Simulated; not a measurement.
# Bi_Si in SiC (F-43m), charge 0, part 2 of 2

One charge state (0) of a substitutional impurity in SiC (F-43m), run in a cell of 54 host atoms with 1 Si taken out and 1 Bi put in.

Plane-wave PAW DFT, r2SCAN; relaxation and single points of a defect supercell.

So far: Set-up; Relaxing the atoms, r2SCAN.

### Step 3. Single point on the relaxed structure

Level of this step: plane-wave PAW DFT, r2SCAN; single point of a neutral defect supercell on the structure relaxed with r2SCAN; PAW set soft_1.

This run also reports how far each state near the gap is spread, and the spin density at the nuclei.

q0_M1.point/input.yaml reads:

```yaml
crystal:
  checkpoint: "../q0_M1.relax.run"
  host: checkpoint
basis:
  ecutwfc: 500
  xc_grid: 2
hamiltonian:
  xc: r2scan
  pseudopotentials: { kind: paw, paw: { folder: soft_1 } }
kpoints:
  mp_grid: { grid: [2, 2, 2], shift: [0.5, 0.5, 0.5] }
magnetization:
  spin_polarized: true
  initial_magnetization: 1
  spin_locking: { lock_magnetization: hard }
scf:
  occupations: { method: fixed }
  max_iter: 100
output:
  forces: true
  eigenvalues: true
  charged_corrections:
    epsilon: 7.06
    static_epsilon: 10.43
    defect_position: [0.333333, 0.666667, 0.666667]
  eigenstates: { localisation: true }
  populations: true
  efg: {}
checkpoint:
  read: "../q0_M1.relax.run"
  write: "../q0_M1.point.run"
  compress: false
  write_wavefunctions: false
  write_every: 100000
```

Started as:

```console
> dft run input.yaml --threads 4 --pin off --max-ram 7536MiB --backend cpu --events-out ev --progress --plain --runs-dir out
```

Numbers of over 12 decimals in the logs are rounded to 6 here.

What it wrote:

```text
[...]
crystal.checkpoint: the structure is that of <dir>, a `relax` run, at its step 5: its result, under r2scan at a charge of 0 e; 54 atoms read, 0 with a starting moment; crystal.structure_sha256 for this input is
Bi: output.efg is read without spin–orbit coupling, which moves field gradients at and beside such atoms by some per cent and up to a factor of two; PAW files take it under magnetization.noncollinear and magnetization.spin_orbit
[...]
Crystal: 54 atoms, lattice volume = 558.142 Å³
Basis set: ecut = 500 eV, 14163 PW (Γ), exchange–correlation on 144×144×144 points (8 copies of the dense FFT grid, shifted against one another)
Bands: 168, of which v1, the nominal top of the filled ones, is band 114 counted from 1 (113 counted from 0)
Symmetry: 1 space group operations
[...]
k-points: 4 of 8 (time reversal used)
[...]
Stability of the state it starts from, as read at its close in the collinear treatment: not read, because the mixer in use, unlike msr1, does not test its closes by its own steps (another_mixer); its run was given moments
Starting moments: Σ|m| = 1 μB on 54 of 54 sites; this step starts from the density that it was given
[...]
SCF iter   1: F=—  HF=-35833.431384 eV  |F-HF|=—  |Δ(HF+E_count)|=         —  Δρ=4.49e-7 (↑4.49e-7 ↓4.43e-7)  dr2=2.80e-9  dr2_τ=1.59e-11  dr2_m=8.24e-12  M=1.000 μB ∫|m|=1.038 μB  β_m=1.20  ethr=3.91e-12  ⟨swp⟩=3.2  Hψ=3176  notcnv=0
[...]
SCF iter   2: F=-35833.431384 eV  HF=-35833.431384 eV  |F-HF|=9.75e-10  |Δ(HF+E_count)|=  8.15e-10  Δρ=3.38e-7 (↑3.38e-7 ↓3.37e-7)  dr2=1.69e-9  dr2_τ=8.48e-12  dr2_m=8.77e-14  M=1.000 μB ∫|m|=1.038 μB  ethr=1.24e-12  ⟨swp⟩=2.0  Hψ=1546  notcnv=0
SCF 1 converged in 2 iterations: F = -35833.431384 eV  dr2 = 1.69e-9
[...]
this state was not tested for a lower state beside it, because the mixer in use, unlike msr1, does not test its closes by its own steps (another_mixer; see scf.mixing.algorithm and scf.lower_state_search)
SCF converged after 2 iterations
Magnetization: 1.0000 μB (114.0000 up, 113.0000 down)
Absolute magnetization: 1.0424 μB (∫|ρ↑−ρ↓|, with the PAW one-centre terms)
[...]
Per-site moments (μB) at R_I (Å): [(0.00432332, 0.777561), (0.00179332, 0.776865), (0.0041382, 0.776885), [... 51 left out ...]
Free energy (F): -35833.431384 eV
[...]
Internal energy: -35833.431384 eV  (E = F + TS)
E sigma→0 (E₀):  -35833.431384 eV
Fermi energy:    12.272828 (↑ 12.466116, ↓ 9.745248) eV
[...]
--- Forces (eV/Å), atoms counted from 1 ---
  atom   1  Si    -0.00161372     0.00017776    -0.00012460
  atom   2  C      0.00153895     0.00030243    -0.00081673
  [... 15 atoms left out ...]
  atom  18  C      0.00387591    -0.00242474    -0.00240905
  [... 4 atoms left out ...]
  atom  23  Si    -0.00257809    -0.00076965    -0.00416271
  [... 1 atom left out ...]
  atom  25  Si     0.00383853    -0.00055721     0.00063336
  [... 4 atoms left out ...]
  atom  30  C      0.00131895     0.00127627    -0.00195656
  atom  31  Si    -0.00304361    -0.00615182     0.00084978
  [... 2 atoms left out ...]
  atom  34  C      0.00190903    -0.00008124     0.00169696
  atom  35  Bi     0.00822199     0.00024789    -0.00219566
  atom  36  C      0.00076676    -0.00149180    -0.00077295
  [... 10 atoms left out ...]
  atom  47  Si    -0.00315042     0.00489594     0.00117648
  [... 5 atoms left out ...]
  atom  53  Si     0.00448624     0.00056040     0.00006204
  [... 1 atom left out ...]
  max |Σ_I F_I| component: 2.64e-3 eV/Å
--- PAW observables at the nuclei: V_zz in 10²¹ V/m², potentials from the cell's mean, atoms counted from 1 ---
  [... 34 lines on atoms farther from the defect left out ...]
  atom  18  C  V_zz =    +2.655515   η = 0.0254   by run symmetry: allowed
            electrostatic potential = -418.955437 V   contact ρ = 866.625833 e/Å³   contact ρ_s (e/Å³): all electrons +0.237719, valence +0.230813
  [... 8 lines on atoms farther from the defect left out ...]
  atom  23  Si V_zz =    -1.031103   η = 0.3146   by run symmetry: allowed
[...]
atom  25  Si V_zz =    -1.123175   η = 0.2165   by run symmetry: allowed
[...]
atom  30  C  V_zz =    +2.654182   η = 0.0256   by run symmetry: allowed
[...]
atom  31  Si V_zz =    -1.031250   η = 0.3200   by run symmetry: allowed
[...]
atom  34  C  V_zz =    +2.654852   η = 0.0255   by run symmetry: allowed
[...]
atom  35  Bi V_zz =    +0.950698   η = 0.0282   by run symmetry: allowed
[...]
atom  36  C  V_zz =    +2.707922   η = 0.0004   by run symmetry: allowed
[...]
atom  47  Si V_zz =    -1.118613   η = 0.2151   by run symmetry: allowed
[...]
atom  53  Si V_zz =    -1.026943   η = 0.3195   by run symmetry: allowed
[...]
--- Band table (eV; the first three rows and the last of 8) ---
[...]
[... further k-points left out ...]
--- Löwdin populations: 54 sites ---
  site symbol       q [e]    m [muB]
     0     Si      2.9555     0.0232
     1      C      4.9742     0.0069
  [... 15 atoms left out ...]
    17      C      4.9537     0.0208
  [... 4 atoms left out ...]
    22     Si      2.9522     0.0240
  [... 1 atom left out ...]
    24     Si      2.9514     0.0239
  [... 4 atoms left out ...]
    29      C      4.9539     0.0208
    30     Si      2.9521     0.0240
  [... 2 atoms left out ...]
    33      C      4.9539     0.0208
    34     Bi     13.6025     0.0271
    35      C      4.9538     0.0156
  [... 10 atoms left out ...]
    46     Si      2.9515     0.0239
  [... 5 atoms left out ...]
    52     Si      2.9522     0.0241
  [... 1 atom left out ...]
  spilling = 0.010262 (of n_electrons = 227.000000)
```

Run time: 85 s. Hardware: 4 threads of Arm Neoverse N1, shared host; peak memory 2.8 GiB; 5.5 min of CPU time.

From eigenstates.tsv, first k-point; energies on the run's zero. The participation number counts the atoms that a state is spread over, of 54; bands count from 0.

| spin | band | energy (eV) | occupation | participation | largest share on | share |
| --- | --- | --- | --- | --- | --- | --- |
| down | 107 | 9.030 | 1.00 | 33.0 | C28 | 0.07 |
| down | 108 | 9.089 | 1.00 | 42.3 | C38 | 0.04 |
| down | 109 | 9.246 | 1.00 | 33.7 | C30 | 0.07 |
| down | 110 | 9.246 | 1.00 | 33.7 | C34 | 0.07 |
| down | 111 | 9.745 | 1.00 | 39.4 | C42 | 0.05 |
| down | 112 | 9.745 | 1.00 | 39.4 | C20 | 0.05 |
| down | 113 | 12.607 | 0.00 | 47.4 | Bi35 | 0.05 |
| down | 114 | 12.743 | 0.00 | 50.2 | Si9 | 0.03 |
| down | 115 | 12.743 | 0.00 | 50.2 | Si9 | 0.03 |
| down | 116 | 13.049 | 0.00 | 20.7 | Bi35 | 0.13 |
| down | 117 | 13.485 | 0.00 | 50.6 | Si53 | 0.03 |
| up | 108 | 9.070 | 1.00 | 42.3 | C38 | 0.04 |
| up | 109 | 9.236 | 1.00 | 33.6 | C30 | 0.07 |
| up | 110 | 9.236 | 1.00 | 33.6 | C34 | 0.07 |
| up | 111 | 9.735 | 1.00 | 39.5 | C42 | 0.05 |
| up | 112 | 9.735 | 1.00 | 39.5 | C20 | 0.05 |
| up | 113 | 12.466 | 1.00 | 47.5 | Bi35 | 0.05 |
| up | 114 | 12.652 | 0.00 | 50.2 | Si27 | 0.03 |
| up | 115 | 12.652 | 0.00 | 50.2 | Si9 | 0.03 |
| up | 116 | 12.958 | 0.00 | 22.2 | Bi35 | 0.12 |
| up | 117 | 13.404 | 0.00 | 50.5 | Si53 | 0.03 |
| up | 118 | 13.404 | 0.00 | 50.5 | Si31 | 0.03 |

Löwdin populations of the atoms near the centre, and their excess over far atoms of the same element, which can also hold differences between inequivalent host sites (the log counts sites from 0):

| atom | distance from the centre (Å) | electrons | excess |
| --- | --- | --- | --- |
| Bi35 | 0.01 | 13.602 | - |
| C36 | 2.11 | 4.954 | -0.026 |
| C30 | 2.12 | 4.954 | -0.026 |
| C34 | 2.13 | 4.954 | -0.026 |
| C18 | 2.13 | 4.954 | -0.026 |
| Si53 | 3.13 | 2.952 | 0.000 |
| Si31 | 3.13 | 2.952 | 0.000 |
| Si47 | 3.13 | 2.951 | -0.001 |

The atoms' spheres hold 0.18 of the 1 μB, none over 0.01 μB.

Contact couplings A = (2/3) μ0 ge μB gN μN ρs / (2S h), for each element's most abundant magnetic isotope:

| atom | isotope | distance from the centre (Å) | contact spin density (e/Å³) | A (MHz) |
| --- | --- | --- | --- | --- |
| Bi35 | 209Bi | 0.01 | 4.13 | 447.6 |
| C18 | 13C | 2.13 | 0.238 | 39.6 |
| C34 | 13C | 2.13 | 0.238 | 39.6 |
| C30 | 13C | 2.12 | 0.237 | 39.5 |
| C36 | 13C | 2.11 | 0.211 | 35.1 |
| C38 | 13C | 5.66 | 0.174 | 29.1 |
| C10 | 13C | 5.66 | 0.163 | 27.2 |
| C44 | 13C | 5.66 | 0.129 | 21.5 |
| C40 | 13C | 5.66 | 0.129 | 21.5 |
| C2 | 13C | 5.66 | 0.129 | 21.5 |

From the caveats of place-levels on the r2SCAN run of this state at a 2×2×2 shifted mesh, each cut to its opening words:

- charge 0 (1 μB): a band-filling correction moves a carrier to the host's band edge, which changes its energy by -0.278 eV
- charge 0 (1 μB): its alignment with the host at atomic sites is doubtful: the mean over the far sites moves by +0.0874 eV from their farther parts to their nearer, more than [...]
- charge 0 (1 μB): flagged: stability check not made

### Step 4. Outcome

```yaml
charge: 0
total_moment: 1.00 μB, locked in the input
energy_gained_in_the_first_finished_relaxation_of_this_state_as_set_up: 5.57 eV, from the randomly displaced start
largest_displacement_from_the_ideal_sites: 0.24 Å
neighbours_of_bi35: C 2.12, C 2.12, C 2.12, C 2.13, Si 3.12, Si 3.12, Si 3.13, Si 3.13, Si 3.13, Si 3.13, Si 3.14, Si 3.14, Si 3.14, Si 3.14 Å
move_of_bi35_off_its_site: 0.01 Å
states_at_the_filling_edge: highest filled above lowest empty
```

At charge 0 the cell relaxes by 5.57 eV from its start (a figure that depends in part on that start) in its first finished relaxation; after the last one (r2SCAN) atoms stand up to 0.24 Å from the ideal sites. place-levels (r2SCAN) holds charge 0 at 1 μB, and puts (+1/0) at 1.76 eV (with band filling) (no change of the lowest state) and (0/−1) at 1.75 eV (with band filling) (no change of the lowest state) above the valence top, with a gap of 1.71 eV. The energy fell by 5.567 eV from the randomly displaced start; against the sites as typed, C34 ends farthest off, by 0.24 Å, once the mean shift is taken out. Under r2SCAN at a 2×2×2 shifted mesh, the highest filled level lies above the lowest empty one, over k-points or spin channels, which fixed occupations don't describe. Under r2SCAN at a 2×2×2 shifted mesh, the place-levels run that reads this state adds a band-filling term of -0.28 eV, which it does where it finds carriers beyond a band edge of the host. Under r2SCAN the spin or a carrier reads as spread out; as far as it is, those hyperfine couplings shrink as the cell grows and aren't those of a centre alone. Limits: r2SCAN makes the gap too small and tends to spread out bound carriers; spin–orbit coupling, which can matter with heavy atoms, is left out.

[Logs are printed without paths, hosts, clocks, repeated set-up lines and the standing remarks that a program may print on its own settings, such as how far it seeks lower states.]

[Hosts, paths, dates, database ids (printed as entryN), source tags and the programs' standing remarks are cut or masked in the printed files.]

[A defect's name tells the site on which it was built; relaxed atoms can leave that site.]

[For some hosts the program warned that the k-mesh of the response run may be too coarse for force constants and the static dielectric constant; such warnings are not shown here.]
